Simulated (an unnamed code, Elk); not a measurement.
# Optical response of a layer of MoSeS (model structure), part 2 of 2

Aim: how much light one layer of MoSeS (model structure) absorbs, and at which energies. The cell was made here by substitution or stacking, whether or not such a phase is known. The cell is first relaxed with the unnamed code.

Elk 11.2.3 (patched build); DFT, PBE, all-electron APW+lo, Dirac cores, scalar-relativistic bands, independent-particle optical response without local fields.

So far: The starting structure; Relaxation.

### Step 3. Ground state

The self-consistent density comes first; it also tells whether there is a gap, which decides the occupations and the need for a Drude term.

This step: DFT, PBE, all-electron APW+lo, Dirac cores, scalar-relativistic bands, ground state (Elk 11.2.3 (patched build)).

The cell differs from the one that the last finished run ended in (c 30.142 → 19.057 Å).

elk.in reads:

```
tasks
  0
  120

xctype
  20

nempty
  10

lorbcnd
  .true.

rgkmax
  7.0

swidth
  0.0018375

maxscl
  100

epsengy
  1e-05

sppath
  './'

avec
  6.0959174769 0.0000000053 0.0000000000
  3.0479587338 5.2792193969 0.0000000000
  0.0000000000 0.0000000000 36.0134524642

atoms
  3
  'Mo.in'
  1
  0.3333333333 0.3333333333 0.4935047106   0.000 0.000 0.000
  'Se.in'
  1
  0.6666666667 0.6666666667 0.5871818049   0.000 0.000 0.000
  'S.in'
  1
  0.0000000000 1.0000000000 0.4128181951   0.000 0.000 0.000

ngridk
  12 12 1
```

Run with:

```bash
OMP_NUM_THREADS=2 elk
```

Numbers of over 12 decimals in the logs are rounded to 6 here.

Output:

```text
┌─────────────────────────┐
│ Elk code version 11.2.3 │
└─────────────────────────┘

All units are atomic (Hartree, Bohr, etc.)

┌─────────────────────────────────────────────────┐
│ Ground-state run starting from atomic densities │
└─────────────────────────────────────────────────┘

Lattice vectors :
   6.095917477      0.5300000000E-08   0.000000000
   3.047958734       5.279219397       0.000000000
   0.000000000       0.000000000       36.01345246

Reciprocal lattice vectors :
   1.030720205     -0.5950865865       0.000000000
 -0.1034777431E-08   1.190173175       0.000000000
   0.000000000       0.000000000      0.1744677302

Unit cell volume      :    1158.973611
Brillouin zone volume :   0.2140257648

Muffin-tin inner radius fraction :   0.1000000000E-01

Nuclei treated as point charges

Species : 1 (Mo)
 parameters loaded from : Mo.in
 name : molybdenum
 nuclear charge    :   -42.00000000
 electronic charge :    42.00000000
 atomic mass :    174887.9214
 muffin-tin radius :    2.435088306
 number of radial points in muffin-tin :   1193
 inner part over the whole radius :   0.9953752409E-02
 number on inner part of muffin-tin    :    847
 approximate nuclear radius :   0.8334154960E-04
 number of mesh points to nuclear radius :    421
 atomic positions (lattice), magnetic fields (Cartesian) :
  1 :   0.00000000  0.00000000  0.00000000    0.00000000  0.00000000  0.00000000

Species : 2 (Se)
 parameters loaded from : Se.in
 name : selenium
 nuclear charge    :   -34.00000000
 electronic charge :    34.00000000
 atomic mass :    143935.2749
 muffin-tin radius :    2.390171038
 number of radial points in muffin-tin :    993
 inner part over the whole radius :   0.9988164229E-02
 number on inner part of muffin-tin    :    703
 approximate nuclear radius :   0.7785908700E-04
 number of mesh points to nuclear radius :    343
 atomic positions (lattice), magnetic fields (Cartesian) :
  1 :   0.33333333  0.33333333  0.09367709    0.00000000  0.00000000  0.00000000

Species : 3 (S)
 parameters loaded from : S.in
 name : sulphur
 nuclear charge    :   -16.00000000
 electronic charge :    16.00000000
 atomic mass :    58450.91931
 muffin-tin radius :    2.068932444
 number of radial points in muffin-tin :    793
 inner part over the whole radius :   0.9883625268E-02
 number on inner part of muffin-tin    :    553
 approximate nuclear radius :   0.6195814986E-04
 number of mesh points to nuclear radius :    252
 atomic positions (lattice), magnetic fields (Cartesian) :
  1 :   0.66666667  0.66666667  0.91931348    0.00000000  0.00000000  0.00000000

Total number of atoms per unit cell :    3
Total muffin-tin volume :    154.7762623
 ratio of muffin-tin to unit cell volume :   0.1335459762

Spin treatment :
 spin-unpolarised

Number of Bravais lattice symmetries :   24
Number of crystal symmetries         :    6
Crystal has no inversion symmetry
Complex Hermitian eigensolver will be used

k-point grid :     12    12     1
k-point offset :    0.000000000       0.000000000       0.000000000
k-point set is reduced with full crystal symmetry group
Total number of k-points :       31

Muffin-tin radius times maximum |G+k| :    7.000000000
 using average radius
Maximum |G+k| for APW functions       :    3.046042328
Maximum (1/2)|G+k|²                   :    4.639186931
Maximum |G| for potential and density :    12.00000000
Constant for pseudocharge density :    7
 order of it for each species :   14  14  14
 order of it for pair densities of each species (exact exchange by exxq0 0: 14) :   11  11   7
Radial integration step length :    1

G-vector grid sizes :     24    24   140
Number of G-vectors :    33899

Maximum angular momentum used for
 APW functions            :    8
 outer part of muffin-tin :    6
 inner part of muffin-tin :    2

Total nuclear charge    :   -92.00000000
Total core charge       :    56.00000000
Total valence charge    :    36.00000000
Total excess charge     :    0.000000000
Total electronic charge :    92.00000000

Effective Wigner radius, rₛ :    1.443441000

Number of empty states         :     30
Total number of valence states :     49
Total number of core states    :     56

Conduction state local-orbitals added automatically
Third-order local-orbitals added for an l without core states : F
Total number of local-orbitals :    185

Exchange-correlation functional :     20     0     0
 Perdew-Burke-Ernzerhof, Phys. Rev. Lett. 77, 3865 (1996)
 gradient requirement :    1
 generalised gradient approximation (GGA)

Smearing type :    3
 Fermi-Dirac
Smearing width :   0.1837500000E-02
Effective electronic temperature (K) :    580.2366081

Mixing type :    3
 Broyden mixing, J. Phys. A: Math. Gen. 17, L317 (1984)

Kohn-Sham potential initialised from atomic data

┌──────────────────────────────┐
│ Self-consistent loop started │
└──────────────────────────────┘

┌─────────────────┐
│ Loop number : 1 │
└─────────────────┘

Energies :
 Fermi                       :    -0.79496288821380E-01
 sum of occupied eigenvalues :     -4070.7730678808
 electron kinetic            :      7084.1133166383
 core electron kinetic       :      6770.4491921540
 Coulomb                     :     -13725.827856905
 Coulomb potential           :     -10859.870488202
 nuclear-nuclear             :      2086.3775288031
 electron-nuclear            :     -20770.476610977
 Hartree                     :      4958.2712252683
 Madelung                    :     -8295.8926128041
 xc potential                :     -295.01589631662
 exchange                    :     -232.81322709815
 correlation                 :     -4.511394
 electron entropic           :    -0.37085184174319E-03
 total energy                :     -6879.0395319572

Density of states at Fermi energy :    31.99692676
 (states/Hartree/unit cell)

Estimated indirect band gap :   0.5463008490E-02
 from k-point 29 to k-point 22
Estimated direct band gap   :   0.1235029248E-01
 at k-point 28

Charges :
 core                        :    56.00000000
 valence                     :    36.00000000
 interstitial                :    5.581283756
 muffin-tins (core leakage)
  species : 1 (Mo)
   atom 1                    :    39.28744400     (  0.8981877997E-06)
  species : 2 (Se)
   atom 1                    :    32.64853470     (  0.6248022090E-04)
  species : 3 (S)
   atom 1                    :    14.48273754     (  0.1674192958E-03)
 total in muffin-tins        :    86.41871624
 total calculated charge     :    91.99873302
 total charge                :    92.00000000
 error                       :   0.1266978835E-02

┌─────────────────┐
│ Loop number : 2 │
└─────────────────┘

Energies :
 Fermi                       :    -0.80308944424375E-01
 sum of occupied eigenvalues :     -4070.8942766492
 electron kinetic            :      7083.9240877731
 core electron kinetic       :      6770.2570193363
 Coulomb                     :     -13725.964568491
 Coulomb potential           :     -10859.004402675
 nuclear-nuclear             :      2086.3775288031
 electron-nuclear            :     -20771.619033433
 Hartree                     :      4959.2769361390
 Madelung                    :     -8296.4623671531
 xc potential                :     -295.81396174742
 exchange                    :     -232.82195631017
 correlation                 :     -4.511808
 electron entropic           :    -0.36313080690137E-03
 total energy                :     -6879.3746081968

Density of states at Fermi energy :    31.02326748
 (states/Hartree/unit cell)

Estimated indirect band gap :   0.5642544870E-02
 from k-point 29 to k-point 22
Estimated direct band gap   :   0.1224301810E-01
 at k-point 28

Charges :
 core                        :    56.00000000
 valence                     :    36.00000000
 interstitial                :    5.575009241
 muffin-tins (core leakage)
  species : 1 (Mo)
   atom 1                    :    39.31845219     (  0.8949091921E-06)
  species : 2 (Se)
   atom 1                    :    32.63900052     (  0.6249360029E-04)
  species : 3 (S)
   atom 1                    :    14.46753805     (  0.1675476939E-03)
 total in muffin-tins        :    86.42499076
 total calculated charge     :    91.99874467
 total charge                :    92.00000000
 error                       :   0.1255327197E-02

RMS change in Kohn-Sham potential (target) :   0.3661052491     (  0.1000000000E-05)
Absolute change in total energy (target)   :   0.3350762396     (  0.1000000000E-04)

[... 15 loops left out ...]

┌──────────────────┐
│ Loop number : 18 │
└──────────────────┘

Energies :
 Fermi                       :    -0.22182866385909E-01
 sum of occupied eigenvalues :     -4066.6979324978
 electron kinetic            :      7087.6413209892
 core electron kinetic       :      6769.7476967935
 Coulomb                     :     -13729.113582205
 Coulomb potential           :     -10845.075486697
 nuclear-nuclear             :      2086.3775288031
 electron-nuclear            :     -20791.911607070
 Hartree                     :      4976.4204960621
 Madelung                    :     -8306.5758388565
 xc potential                :     -309.26376679026
 exchange                    :     -233.08415122869
 correlation                 :     -4.515540
 electron entropic           :    -0.27806224558221E-03
 total energy                :     -6879.0722303647

Density of states at Fermi energy :    21.03893312
 (states/Hartree/unit cell)

Estimated indirect band gap :   0.9105177313E-02
 from k-point 30 to k-point 22
Estimated direct band gap   :   0.1006970471E-01
 at k-point 28

Charges :
 core                        :    56.00000000
 valence                     :    36.00000000
 interstitial                :    5.355713319
 muffin-tins (core leakage)
  species : 1 (Mo)
   atom 1                    :    40.00881313     (  0.8196488892E-06)
  species : 2 (Se)
   atom 1                    :    32.48797287     (  0.6200158082E-04)
  species : 3 (S)
   atom 1                    :    14.14750067     (  0.1678768041E-03)
 total in muffin-tins        :    86.64428668
 total calculated charge     :    91.99884746
 total charge                :    92.00000000
 error                       :   0.1152543202E-02

RMS change in Kohn-Sham potential (target) :   0.9414727698E-07 (  0.1000000000E-05)
Absolute change in total energy (target)   :   0.2568960554E-05 (  0.1000000000E-04)

Convergence targets achieved

┌──────────────────┐
│ Loop number : 19 │
└──────────────────┘

Energies :
 Fermi                       :    -0.22182853702009E-01
 sum of occupied eigenvalues :     -4066.6979317487
 electron kinetic            :      7087.6413204155
 core electron kinetic       :      6769.7476950318
 Coulomb                     :     -13729.113581034
 Coulomb potential           :     -10845.075486718
 nuclear-nuclear             :      2086.3775288031
 electron-nuclear            :     -20791.911604612
 Hartree                     :      4976.4204947753
 Madelung                    :     -8306.5758376750
 xc potential                :     -309.26376544623
 exchange                    :     -233.08415121007
 correlation                 :     -4.515540
 electron entropic           :    -0.27806229991396E-03
 total energy                :     -6879.0722297468

Density of states at Fermi energy :    21.03893733
 (states/Hartree/unit cell)

Estimated indirect band gap :   0.9105174407E-02
 from k-point 30 to k-point 22
Estimated direct band gap   :   0.1006970632E-01
 at k-point 28

Charges :
 core                        :    56.00000000
 valence                     :    36.00000000
 interstitial                :    5.355713213
 muffin-tins (core leakage)
  species : 1 (Mo)
   atom 1                    :    40.00881313     (  0.8196479193E-06)
  species : 2 (Se)
   atom 1                    :    32.48797290     (  0.6200158200E-04)
  species : 3 (S)
   atom 1                    :    14.14750076     (  0.1678768128E-03)
 total in muffin-tins        :    86.64428679
 total calculated charge     :    91.99884746
 total charge                :    92.00000000
 error                       :   0.1152543562E-02

┌──────────────────────────────┐
│ Self-consistent loop stopped │
└──────────────────────────────┘

Warning : core states of species 3 leak from the muffin-tin :   0.1678768128E-03

Wrote STATE.OUT
```

Read-outs, printed or worked out from the files:

* total energy: -6879 Ha
* Fermi energy: -0.6036 eV
* DOS at the Fermi level: 0.7732 states/eV/cell

There are states at the Fermi level within the smearing, so the occupations stay smeared and the carriers get a Drude term.

### Step 4. Independent particles

The spectrum is a sum over vertical transitions between filled and empty bands at the fixed density, so many empty bands are needed.

This step: DFT, PBE, all-electron APW+lo, Dirac cores, scalar-relativistic bands, independent-particle optical response without local fields (Elk 11.2.3 (patched build)).

elk.in: that of step 3 with these lines changed.

```diff
@@ -1,4 +1,10 @@
 tasks
-  0
-  120
+  121
+
+optcomp
+  1 1
+  3 3
+
+intraband
+  .true.
 
@@ -17,9 +23,7 @@
 swidth
-  0.0018375
+  0.0055124
 
-maxscl
-  100
-
-epsengy
-  1e-05
+wplot
+  400 100 0
+  0.0 0.91873
```

Run with:

```bash
OMP_NUM_THREADS=2 elk
```

Output:

```text
┌─────────────────────────────────┐
│ Elk code version 11.2.3 started │
└─────────────────────────────────┘

Info(readinput): the functional depends on the density's gradient
 muffin-tin radial points multiplied by    2.00000
 (not where nrmtscf is given)

┌────────────────────┐
│ Current task : 121 │
└────────────────────┘
Info(checkmt): changed muffin-tin radius of species 1 (Mo) from   2.6000 to   2.4351
Info(checkmt): changed muffin-tin radius of species 2 (Se) from   2.4000 to   2.3902
Info(checkmt): changed muffin-tin radius of species 3 (S) from   2.2000 to   2.0689

Info(findsymcrys): atomic basis shift (lattice) :
  0.6666666667      0.6666666667      0.5064952894
See GEOMETRY.OUT for new atomic positions

Info(dielectric):
 dielectric tensor written to EPSILON_ij.OUT
 optical conductivity written to SIGMA_ij.OUT
 plasma frequency written to PLASMA_ij.OUT
 for components
  i = 1, j = 1
  i = 3, j = 3

┌──────────────────┐
│ Elk code stopped │
└──────────────────┘
```

The absorbance of the free sheet, E ∥ x has structure finer than the step of the table below, so its rows give means over 0.5 eV, whole bins alone (the curve runs from 0.312 to 16.3 eV). Peaks (eV: height): 1.44: 14.1, 4.69: 14.9, 5.25: 14.9, 7.00: 10.7, 9.12: 12.7, 10.25: 14.9, 11.25: 14.6.

Sum at mesh points, not converged in k. The absorbance of the free sheet, E ∥ x by photon energy; means over each step:

```
photon energy (eV)  absorbance of the free sheet, E ∥ x (%)
               1.0                                     9.84
               1.5                                     13.3
               2.0                                     10.4
               2.5                                     8.95
               3.0                                     7.62
               3.5                                     9.30
               4.0                                     10.7
               4.5                                     13.6
               5.0                                     13.2
               5.5                                     14.3
               6.0                                     11.7
               6.5                                     9.57
               7.0                                     9.87
               7.5                                     7.74
               8.0                                     7.07
               8.5                                     8.80
               9.0                                     12.2
               9.5                                     11.3
              10.0                                     12.8
              10.5                                     14.4
              11.0                                     13.8
              11.5                                     12.3
              12.0                                     11.1
              12.5                                     10.1
              13.0                                     8.90
              13.5                                     8.96
              14.0                                     8.39
              14.5                                     8.59
              15.0                                     6.89
              15.5                                     5.73
              16.0                                     4.60
```

The Im polarisability per area, E ∥ x has structure finer than the step of the table below, so its rows give means over 0.5 eV, whole bins alone (the curve runs from 0.312 to 16.3 eV). Peaks (eV: height): 1.38: 18.8.

Sum at mesh points, not converged in k. Im polarisability per area, E ∥ x against photon energy; means over each step:

```
photon energy (eV)  Im polarisability per area, E ∥ x (Å)
               1.0                                   17.4
               1.5                                   16.3
               2.0                                   9.27
               2.5                                   6.24
               3.0                                   4.34
               3.5                                   4.62
               4.0                                   4.72
               4.5                                   5.54
               5.0                                   4.81
               5.5                                   4.79
               6.0                                   3.50
               6.5                                   2.57
               7.0                                   2.47
               7.5                                   1.76
               8.0                                   1.50
               8.5                                   1.79
               9.0                                   2.44
               9.5                                   2.11
              10.0                                   2.32
              10.5                                   2.53
              11.0                                   2.30
              11.5                                   1.94
              12.0                                   1.64
              12.5                                   1.42
              13.0                                   1.19
              13.5                                   1.15
              14.0                                   1.03
              14.5                                   1.03
              15.0                                  0.779
              15.5                                  0.620
              16.0                                  0.475
```

### Step 5. Results

**Reading.** At this level (PBE, independent particles) the MoSeS sheet is metallic or nearly so and absorbs 9.5 % of green light at normal incidence. The carriers' damping of 0.15 eV is typed, not computed; it shapes the response at the lowest energies. The run has no spin polarisation; magnetic order or correlation, untested here, could change the spectrum. The curves end at 16 eV, about where the summed bands run out. In the base run the cell is 19.1 Å high, and the in-plane polarisability is (ε − 1) times that height over 4π; a run in another cell uses its own height. The sum runs over mesh points 0.19 Å⁻¹ apart with no interpolation, so peaks are partly noise of the mesh, and the Drude plasma energy, a sum over the Fermi surface, isn't converged. Besides steps told in other documents, this task had 3 runs with a known fault of program or setting; those not told in a step above aren't shown.

[Machine, clock and banner lines and Python warnings are left out of the logs.]

[Logs are printed without paths, hosts, clocks, repeated set-up lines and the standing remarks that a program may print on its own settings, such as how far it seeks lower states.]

[Hosts, paths, dates, database ids (printed as entryN), source tags and the programs' standing remarks are cut or masked in the printed files.]
